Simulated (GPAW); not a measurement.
MoS2 (R3m), treated twice.

```
Mo S
1.0
     1.58000    0.91221    6.15000
    -1.58000    0.91221    6.15000
     0.00000   -1.82443    6.15000
Mo S
1 2
Direct
  0.00000 0.00000 0.00000
  0.25000 0.25000 0.25000
  0.41700 0.41700 0.41700
```

The cell and positions come from the Crystallography Open Database and are kept as given unless a step says otherwise.

The first (GPAW, G0W0 on PBE, PAW, 4×4×4 mesh, 83 bands, screening to 78 eV, Godby-Needs plasmon pole) moved the gap on the mesh from 1.20 eV to 1.73 eV.

**Question.** What gap does the second give (GPAW, G0W0 on PBE, extrapolated in the cutoff, PAW, 4×4×4 mesh, screening to 130 eV, Godby-Needs plasmon pole)?

1.84 eV, that is +0.12 eV from the first. 

These stock PAW sets were not made for GW.

In the G0W0, extrapolated in the cutoff run levels were corrected at 3 k points alone, so a gap called «on the mesh» is the least over those, and an edge elsewhere would be missed.

Measured cost of this study's runs, whether or not they are used above (GPAW, PBE, MoS2, 3 atoms, cutoff 450 eV), all on 4 MPI ranks of Arm Neoverse V1, shared host:

| run | k-mesh | bands | screening cutoff | frequencies | wall time |
| --- | --- | --- | --- | --- | --- |
| SCF | 8×8×8 | – | – | – | 19 s |
| states at fixed density | 4×4×4 | 189 | – | – | 14 s |
| G0W0 | 4×4×4 | 83 | 78 eV | plasmon pole | 62 s |
| G0W0 | 4×4×4 | – | 130 eV | plasmon pole | 4 min |

Each time is that of one step. Some steps read the files of earlier runs, which need not all be listed here.

[Paths, hosts, dates, memory and timing lines, banners, echoed tables and standing remarks are left out of the program output.]

[Logs are printed without paths, hosts, clocks, repeated set-up lines and the standing remarks that a program may print on its own settings, such as how far it seeks lower states.]

[Runs of the session that timed out or met a known fault of the program may be left out.]

[Hosts, paths, dates, database ids (printed as entryN), source tags and the programs' standing remarks are cut or masked in the printed files.]
